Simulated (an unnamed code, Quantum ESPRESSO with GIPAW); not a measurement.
**NaOH: NMR parameters from first principles**

Aim: the magnetic shielding tensor of every site in NaOH and the field gradients at its nuclei.

Method: DFT, PBE, plane-wave PAW (pslibrary 1.0.0 recipes), scalar-relativistic, GIPAW; a patched development version of the program, in Quantum ESPRESSO with GIPAW 8.0dev (patched build).

**1. The structure**

The structure is trigonal, space group R3m (No. 160). The conventional cell has a = 3.811 Å, b = 3.811 Å, c = 7.622 Å, α = 90.00°, β = 90.00°, γ = 120.00°. Nearest to Na lie 3 H at 2.29 Å and 6 O at 2.39 to 2.72 Å. O has 4 H at 0.97 to 2.70 Å and 6 Na at 2.39 to 2.72 Å nearest. Nearest to H lie 1 O at 0.97 Å and 3 Na at 2.29 Å. Farther neighbours and most contacts between anions are not listed.

The cell is a computed entry of the Materials Project; it need not be the form that is stable at ambient conditions.

This structure had its atoms relaxed beforehand (DFT, PBE, plane-wave PAW (pslibrary 1.0.0 recipes), Quantum ESPRESSO with GIPAW), starting from the database entry, since shieldings follow bond lengths closely.

**2. The SCF step**

The shielding is a linear response of the occupied states, which this run provides. It is converged far beyond what an energy needs, since the response uses the wavefunctions themselves. No empty states are asked for: the response is solved without them. The mesh has a spacing of 0.42 Å⁻¹ at most. The PAW files were made with ld1.x from the pslibrary 1.0.0 recipes, with GIPAW reconstruction switched on.

scf.in reads:

```
&control
  calculation = 'scf'
  prefix = 'x'
  outdir = './tmp/'
  pseudo_dir = './'
/
&system
  ibrav = 0
  nat = 3
  ntyp = 3
  ecutwfc = 75
  ecutrho = 450
  nbnd = 8
/
&electrons
  conv_thr = 1.0d-10
  mixing_beta = 0.7
  electron_maxstep = 100
/
ATOMIC_SPECIES
  Na 22.990 Na.pbe-spn-kjpaw_psl.1.0.0-gipaw.UPF
  O 15.999 O.pbe-n-kjpaw_psl.1.0.0-gipaw.UPF
  H 1.008 H.pbe-kjpaw_psl.1.0.0-gipaw.UPF
CELL_PARAMETERS angstrom
  1.90565338 1.10022949 2.54051233
  -1.90565338 1.10022949 2.54051233
  0.00000000 -2.20045899 2.54051233
ATOMIC_POSITIONS crystal
  Na 0.02407646 0.02407646 0.02407646
  O 0.48081155 0.48081155 0.48081155
  H 0.60831699 0.60831699 0.60831699
K_POINTS automatic
  5 5 5 0 0 0
```

Launch:

```bash
$ mpirun -np 2 pw.x -nk 2 -in scf.in > scf.out
```

What it wrote:

```text
using ibrav=0 with symmetry is DISCOURAGED, use correct ibrav instead

     bravais-lattice index     =            0
     lattice parameter (alat)  =       6.3513  a.u.
     unit-cell volume          =     215.6733 (a.u.)^3
     number of atoms/cell      =            3
     number of atomic types    =            3
     number of electrons       =        16.00
     number of Kohn-Sham states=            8
     kinetic-energy cutoff     =      75.0000  Ry
     charge density cutoff     =     450.0000  Ry
     scf convergence threshold =      1.0E-10
     mixing beta               =       0.7000
     number of iterations used =            8  plain     mixing
     Exchange-correlation= SLA-PW-PBX-PBC
                           (   1   4   3   4   0   0   0)
[...]
Na                9.00    22.99000     Na( 1.00)
     O                 6.00    15.99900     O ( 1.00)
     H                 1.00     1.00800     H ( 1.00)

      6 Sym. Ops. (no inversion) found
[...]
number of k points=    19
[...]
Dense  grid:    34875 G-vectors     FFT dimensions: (  45,  45,  45)

     Smooth grid:    18927 G-vectors     FFT dimensions: (  36,  36,  36)

     Initial potential from superposition of free atoms

     starting charge      15.9937, renormalised to      16.0000
     Starting wfcs are   10 randomized atomic wfcs

     Self-consistent Calculation

     iteration #  1     ecut=    75.00 Ry     beta= 0.70
     Davidson diagonalization with overlap
     ethr =  1.00E-02,  avg # of iterations =  2.0

     total energy              =    -151.89277232 Ry
     estimated scf accuracy    <       0.57162485 Ry

     iteration #  2     ecut=    75.00 Ry     beta= 0.70
     Davidson diagonalization with overlap
     ethr =  3.57E-03,  avg # of iterations =  6.1

     total energy              =    -152.11627161 Ry
     estimated scf accuracy    <       0.64488312 Ry

     iteration #  3     ecut=    75.00 Ry     beta= 0.70
     Davidson diagonalization with overlap
     ethr =  3.57E-03,  avg # of iterations =  2.0

     total energy              =    -152.05170421 Ry
     estimated scf accuracy    <       0.16074258 Ry

[...]
total energy              =    -152.21882711 Ry
[...]
iteration # 29     ecut=    75.00 Ry     beta= 0.70
     Davidson diagonalization with overlap
     ethr =  2.08E-12,  avg # of iterations =  4.8

     total energy              =    -152.21882710 Ry
     estimated scf accuracy    <          4.1E-09 Ry

     iteration # 30     ecut=    75.00 Ry     beta= 0.70
     Davidson diagonalization with overlap
     ethr =  2.08E-12,  avg # of iterations =  5.9

     End of self-consistent calculation
     [one-electron energies left out]

!    total energy              =    -152.21882710 Ry
     total all-electron energy =      -476.684142 Ry
     estimated scf accuracy    <          2.9E-11 Ry

     The total energy is the sum of the following terms:
     one-electron contribution =     -83.66396611 Ry
     hartree contribution      =      49.12573836 Ry
     xc contribution           =     -23.01679834 Ry
     ewald contribution        =     -69.91797777 Ry
     one-center paw contrib.   =     -24.74582325 Ry

     convergence has been achieved in  30 iterations
[...]
JOB DONE.
```

It converged in 30 cycles to an estimated accuracy of 3e-11 Ry, on 19 irreducible k-points.

**3. GIPAW: job nmr**

The job finds the current that a weak uniform field induces (applied as a long wave, q_gipaw) and the field that this current makes at each nucleus. On atoms with p or d valence electrons much of the paramagnetic part arises close to the nucleus, where the PAW partial waves rebuild the true states. pawproj makes the reconstruction use the PAW data sets' own projectors.

nmr.in reads:

```
&inputgipaw
  job = 'nmr'
  prefix = 'x'
  tmp_dir = './tmp/'
  restart_mode = 'from_scratch'
  verbosity = 'low'
  q_gipaw = 0.01
  spline_ps = .true.
  conv_threshold = 1.0d-14
  use_nmr_macroscopic_shape = .true.
  pawproj(1) = .true.
  pawproj(2) = .true.
  pawproj(3) = .true.
/
```

Launch:

```bash
$ mpirun -np 2 gipaw.x -in nmr.in > nmr.out
```

What it wrote:

```text
[banner, memory and clock lines left out]
[a note of our patched build left out]

     Parallelizing q-star over 1 images

     IMPORTANT: XC functional enforced from input :
     Exchange-correlation= PBE
                           (   1   4   3   4   0   0   0)
     Any further DFT definition will be discarded
     Please, verify this is what you really want
[...]
projs nearly linearly dependent: l=0  n1,n2= 1, 2  s=  0.99968852
[...]
WARNING: some symmetry operations do not permute x, y and z, so the susceptibility and the shape term are
     wrong: all shieldings move alike (in wurtzite BN nosym gave 13 and 6 ppm more at 3 and 6 points an axis).
     Run pw.x with nosym, and raise the mesh until the susceptibility stays

     alpha_pv=     98.4872 eV

     spline_ps is .false., expect some extrapolation errors

     q-space interpolation up to    90.00 Rydberg

     GIPAW job: nmr
     NMR macroscopic correction: yes
             0.6667          0.0000          0.0000
             0.0000          0.6667          0.0000
             0.0000          0.0000          0.6667
[...]
Computing the magnetic susceptibility     isolve=0    ethr=  0.1000E-13
     Starting from scratch
     k-point #    1 of    19      pool #  1
[...]
cdiaghg: 6 of 28 basis vectors are nearly dependent and left out; further cases are not reported
     cdiaghg: 6 of 28 basis vectors are nearly dependent and left out; further cases are not reported
[...]
End of magnetic susceptibility calculation

     f-sum rule (1st term):
           -12.8201         -0.0000          0.0000
            -0.0000        -12.8201         -0.0000
             0.0000         -0.0000        -12.8573

     f-sum rule (2nd term):
            -0.5717          0.0000         -0.0000
             0.0000         -0.5717         -0.0000
            -0.0000         -0.0000         -0.5348

     f-sum rule (should be   -13.3858):
           -13.3918         -0.0000          0.0000
            -0.0000        -13.3918         -0.0000
             0.0000         -0.0000        -13.3921

[... susceptibilities left out ...]
     Contributions to the NMR chemical shifts: -------------------------------

     Macroscopic shape contribution in ppm:                    7.60
             7.8699         -0.0000         -0.0000
             0.0000          7.8699          0.0000
            -0.0000          0.0000          7.0498

     Core contribution in ppm:

     Atom  1  Na  pos: (  0.000000 -0.000000  0.054597)  core sigma:         377.27
     Atom  2  O   pos: (  0.000000 -0.000000  1.090312)  core sigma:         271.07
     Atom  3  H   pos: ( -0.000000 -0.000000  1.379450)  core sigma:           0.00

     Bare contribution in ppm:

     Atom  1  Na  pos: (  0.000000 -0.000000  0.054597)  bare sigma:         124.13
[...]
Atom  2  O   pos: (  0.000000 -0.000000  1.090312)  bare sigma:          73.31
[...]
Atom  3  H   pos: ( -0.000000 -0.000000  1.379450)  bare sigma:          24.55
[...]
Diamagnetic contribution in ppm:

     Atom  1  Na  pos: (  0.000000 -0.000000  0.054597)  dia sigma:         108.36
[...]
Atom  2  O   pos: (  0.000000 -0.000000  1.090312)  dia sigma:          17.28
[...]
Atom  3  H   pos: ( -0.000000 -0.000000  1.379450)  dia sigma:           1.11
[...]
Paramagnetic contribution in ppm:

     Atom  1  Na  pos: (  0.000000 -0.000000  0.054597)  para sigma:         586.70
[...]
Atom  2  O   pos: (  0.000000 -0.000000  1.090312)  para sigma:         114.33
[...]
Atom  3  H   pos: ( -0.000000 -0.000000  1.379450)  para sigma:           0.00
[...]
Paramagnetic US occ-occ contribution in ppm:

     Atom  1  Na  pos: (  0.000000 -0.000000  0.054597)  para_oo sigma:          -2.24
[...]
Atom  2  O   pos: (  0.000000 -0.000000  1.090312)  para_oo sigma:          -0.62
[...]
Atom  3  H   pos: ( -0.000000 -0.000000  1.379450)  para_oo sigma:           0.00
[...]
Paramagnetic US L_R Q_R contribution in ppm:

     Atom  1  Na  pos: (  0.000000 -0.000000  0.054597)  para_lq sigma:        -668.77
[...]
Atom  2  O   pos: (  0.000000 -0.000000  1.090312)  para_lq sigma:        -216.50
[...]
Atom  3  H   pos: ( -0.000000 -0.000000  1.379450)  para_lq sigma:           0.00
[...]
Total NMR chemical shifts in ppm: ---------------------------------------
     (adopting the Simpson convention for anisotropy and asymmetry)-----------

     Atom  1  Na  pos: (  0.000000 -0.000000  0.054597)  Total sigma:         533.04
           539.2166         -0.0000         -0.0000
            -0.0000        539.2166          0.0000
             0.0000          0.0000        520.6897

     Na      1    anisotropy:    -18.53    eta:    0.0000
[...]
Atom  2  O   pos: (  0.000000 -0.000000  1.090312)  Total sigma:         266.47
           253.8609          0.0000         -0.0000
             0.0000        253.8609         -0.0000
             0.0000         -0.0000        291.7012

     O       2    anisotropy:     37.84    eta:    0.0000
[...]
Atom  3  H   pos: ( -0.000000 -0.000000  1.379450)  Total sigma:          33.26
            28.8542         -0.0000         -0.0000
            -0.0000         28.8542          0.0000
            -0.0000         -0.0000         42.0704

     H       3    anisotropy:     13.22    eta:    0.0000
[...]
```

The f-sum rule is met to 0.0063 of 13.4 (0.05 %). Converged shieldings require that this miss be small, but a small miss does not prove them. gipaw.x warns that with these symmetry operations the susceptibility and the shape term are unreliable; the other terms are not touched.

From the symmetric part of each tensor, with principal values σ11 ≤ σ22 ≤ σ33: σ_iso is their mean, the span is σ33 − σ11 and the skew 3(σ_iso − σ22)/span. (gipaw.x prints an anisotropy in another convention.)

```
site  atom no.  atoms in cell  σ_iso (ppm)  span (ppm)   skew
  Na         1              1        525.4        17.7  -1.00
   O         2              1        258.9        38.7   1.00
   H         3              1        25.66       14.04   1.00
```

The printed totals hold a macroscopic shape term of 7.6 ppm, which is taken off the shieldings here and below (some reference lines add a sphere's term back, as they say). It is the term of a spherical sample, from the valence susceptibility, a rough estimate, since the susceptibility converges slowly and lacks part of the PAW terms, above all in hexagonal and trigonal cells. Differences within the crystal don't depend on it, but shieldings of different compounds can't be compared to better than a few ppm without it.

An axis of order three or more runs through Na, O and H, so two principal values coincide and the skew is ±1. In this run the largest span is that of O (site symmetry 3m), with principal values 246.0, 246.0 and 284.7 ppm. On O the most shielded direction lies along its short bond to H: a field along the bond can't mix the bonding orbital with those across it, so the paramagnetic term is smallest there. On H the most shielded direction lies along its short bond to O.

**4. Quadrupolar couplings**

23Na, 2H and 17O have a quadrupole moment, which couples to the field gradient and broadens the lines. The gradient is a property of the ground-state density and needs no response; it is taken from a second code that counts the whole PAW charge. C_Q = eQV_zz/h, with Q = 0.104 barn for 23Na, 0.00285783 barn for 2H, -0.02558 barn for 17O.

This step: DFT, PBE, plane-wave PAW, default files (PAW set soft_2), scalar-relativistic, field gradients (unnamed code), on the same atoms.

input.yaml reads:

```yaml
crystal:
  lattice:
    - [1.9056533842, 1.1002294943, 2.5405123348]
    - [-1.9056533842, 1.1002294943, 2.5405123348]
    - [0.0, -2.2004589887, 2.5405123348]
  atoms:
    - { symbol: Na, position: [0.0240764572, 0.0240764572, 0.0240764572] }
    - { symbol: O, position: [0.4808115498, 0.4808115498, 0.4808115498] }
    - { symbol: H, position: [0.608316993, 0.608316993, 0.608316993] }
kpoints:
  mp_grid: { grid: [6, 6, 6] }
scf:
  occupations: { method: fixed }
hamiltonian:
  xc: pbe
output:
  forces: false
  stress: false
  efg:
    quadrupole_moments_barn: { Na: 0.104, O: -0.02558, H: 0.00285783 }
```

Launch:

```bash
$ dft run input.yaml --threads 2 --pin off --max-ram 4096MiB --backend cpu --events-out ev --progress --plain --runs-dir out
```

What it wrote:

```text
[... set-up, SCF cycles and energies left out ...]
--- PAW observables at the nuclei: V_zz in 10²¹ V/m², potentials from the cell's mean, atoms counted from 1 ---
  atom   1  Na V_zz =    +0.733447   η = 0.0000   by run symmetry: allowed   C_q = +1.8444 MHz
  atom   2  O  V_zz =   +13.997688   η = 0.0000   by run symmetry: allowed   C_q = -8.6579 MHz
  atom   3  H  V_zz =    +4.391894   η = 0.0000   by run symmetry: allowed   C_q = +0.3035 MHz
[the lines on potentials at the nuclei are left out]
```

Elapsed: 1.4 s, on 2 threads; peak memory 0.27 GiB.

The same from gipaw.x, job efg, which warns that it leaves out the neighbours' augmentation charge. V_zz in 10²¹ V/m²:

```
site  unnamed  gipaw.x  η_Q, first  η_Q, second
  Na   0.733    0.829        0.00         0.00
   O  13.998   13.692        0.00         0.00
   H   4.392    4.963        0.00         0.00
```

Among gradients over 0.05 the ratio is farthest from one on H, by 13 %; the first column is used below.

Among nuclei of half-integer spin the second-order effect is largest for 17O on O (spin 5/2, C_Q -8.66 MHz): at 9.4 T it moves the centre of gravity of the MAS line by -153 ppm from δ_iso, and by a quarter of that at twice the field, by δ_Q = −(3/40)(C_Q/ν0)²(1 + η²/3)[I(I+1) − 3/4]/[I²(2I−1)²] × 10⁶ ppm with ν0 = 54.3 MHz.

**5. Sites, surroundings and shifts**

Covalently bonded atoms count as neighbours within 1.18 times the sum of their radii. Otherwise a cation's neighbours lie within 1.2 times its shortest bond (1.3 for large cations, each anion's radius taken off where they differ), and an anion's are the cations that count it.

```
site  atom no.  atoms in cell            surroundings     bonds (Å)  σ_iso (ppm)  C_Q (MHz)   η_Q
  Na         1              1                    NaO6  2.39 to 2.72        525.4       1.84  0.00
   O         2              1  hydroxyl; 7 neighbours  0.97 to 2.72        258.9      -8.66  0.00
   H         3              1              bound to O         0.972        25.66      0.303  0.00
```

Simulated spectrum: 23Na fast MAS, 9.4 T (105.9 MHz), central transition to second order, lines broadened by 0.8 ppm; the axis counts ppm from the isotropic position of Na, as −Δσ; rigid lattice, with dipolar and J couplings and satellite transitions left out.

offset (ppm), intensity and a bar:
```
      1.1       0.00 
      0.4       0.00 
     -0.3       0.01 
     -1.1       0.02 
     -1.8       0.04 #
     -2.5       0.58 #################
     -3.0       1.00 ##############################
     -3.3       0.89 ###########################
     -3.9       0.59 ##################
     -4.7       0.48 ##############
     -5.4       0.43 #############
     -6.1       0.40 ############
     -6.9       0.38 ###########
     -7.6       0.37 ###########
     -8.3       0.37 ###########
     -9.0       0.39 ############
     -9.8       0.42 ############
    -10.5       0.48 ##############
    -11.2       0.66 ####################
    -11.6       0.78 #######################
    -11.9       0.58 #################
    -12.7       0.11 ###
    -13.4       0.08 ##
    -14.1       0.07 ##
    -14.9       0.06 ##
    -15.6       0.06 ##
    -16.3       0.05 ##
    -17.0       0.05 ##
    -17.8       0.05 ##
    -18.5       0.04 #
    -19.2       0.01 
    -19.9       0.00 
    -20.6       0.00 
    -21.4       0.00 
    -22.1       0.00 
    -22.8       0.00
```

Most prominent maxima (ppm: height): -3.0: 1.00, -11.6: 0.78.

Simulated spectrum: 17O fast MAS, 18.8 T (108.6 MHz), central transition to second order, lines broadened by 1.5 ppm; the axis counts ppm from the isotropic position of O, as −Δσ; rigid lattice, with dipolar and J couplings and satellite transitions left out.

offset (ppm), intensity and a bar:
```
     -4.4       0.00 
     -7.5       0.00 
    -10.6       0.02 
    -13.7       0.89 ###########################
    -14.2       1.00 ##############################
    -16.6       0.51 ###############
    -19.7       0.37 ###########
    -22.8       0.30 #########
    -25.7       0.27 ########
    -28.8       0.25 ########
    -31.9       0.24 #######
    -34.8       0.23 #######
    -37.9       0.23 #######
    -41.0       0.23 #######
    -44.1       0.23 #######
    -47.0       0.24 #######
    -50.1       0.26 ########
    -53.2       0.30 #########
    -56.1       0.38 ###########
    -59.2       0.75 #######################
    -62.3       0.06 ##
    -65.2       0.04 #
    -68.3       0.04 #
    -71.4       0.04 #
    -74.5       0.04 #
    -77.4       0.04 #
    -80.5       0.03 #
    -83.6       0.03 #
    -86.5       0.03 #
    -89.6       0.03 #
    -92.7       0.03 #
    -95.6       0.01 
    -98.7       0.00 
   -101.8       0.00 
   -104.7       0.00
```

Most prominent maxima (ppm: height): -14.2: 1.00, -59.2: 0.75.

**6. Result**

Each row names what was changed: the structure as given shows what the relaxation did; another functional shows how far the paramagnetic term hangs on the exchange-correlation form; another mesh tests the sampling of the zone.

Changes of σ_iso (ppm) against the run above (PBE, cutoffs 75 and 450 Ry, mesh 5×5×5). A run is marked as doubtful where the f-sum miss passes 0.015 electrons, or that much for each three atoms in larger cells (with Tl, Pb, Hg, Bi or Sn a third of that, or a mesh spacing over 0.26 Å⁻¹), or where the susceptibility is unphysically large.

```
                run  f-sum miss    Na      O      H
 structure as given      0.0063  +2.5   -0.8  +0.13
             revPBE      0.0058  +5.1   +6.4  +0.44
           Wu-Cohen      0.0067  -1.8   -3.3  -0.44
mesh 4×4×4 (marked)       0.025  -1.8  -13.9  -0.05
```

The largest move is -13.9 ppm, on O, from mesh 4×4×4.

**7. Outcome**

| Item | Value |
| --- | --- |
| 23Na shielding without shape term | 525.4 ppm |
| 23Na size of C_Q | 1.84 MHz |
| 1H shielding without shape term | 25.66 ppm |
| 2H size of C_Q | 0.303 MHz |
| 17O shielding without shape term | 258.9 ppm |
| 17O size of C_Q | 8.66 MHz |

**Reading.** 23Na has one site (NaO6), with isotropic shielding 525.4 ppm (shape term left out) and C_Q 1.84 MHz. A shift needs a reference, δ = σ_ref − σ, fixed on measured compounds; for 23Na of this kind at this level too few were at hand, or they scattered too widely about a line, so none is given. A finer mesh and a higher cutoff were not carried through on these files. The largest change with the functional is 6.4 ppm in absolute shielding; part of that drops out once each functional has its own reference line. Hydrogen's values are less sure: spans of ¹H carry errors of some ppm on PAW files, the bulk susceptibility matters on its narrow scale, and it is treated as a fixed classical nucleus at 0 K. In PBE checks against another PAW code, field gradients made this way came out 2 to 6 % larger on O (three silicas and corundum) and 10 % smaller on Al (corundum alone). This build of gipaw.x prints that it is not audited and that its numbers are no references by themselves. It also reports spline_ps as false although the input sets it; why was not traced. 1 further run of this session failed or came with warnings and is not shown (1 ended with a warning from the program).

[Banner, clock, file and message-heading lines were taken out of the pw.x and gipaw.x logs.]

[Logs are printed without paths, hosts, clocks, repeated set-up lines and the standing remarks that a program may print on its own settings, such as how far it seeks lower states.]

[Hosts, paths, dates, database ids (printed as entryN), source tags and the programs' standing remarks are cut or masked in the printed files.]

[Where no reference line passes its bar on scatter, no shift is given, so a measured shift of this compound may stand uncompared.]
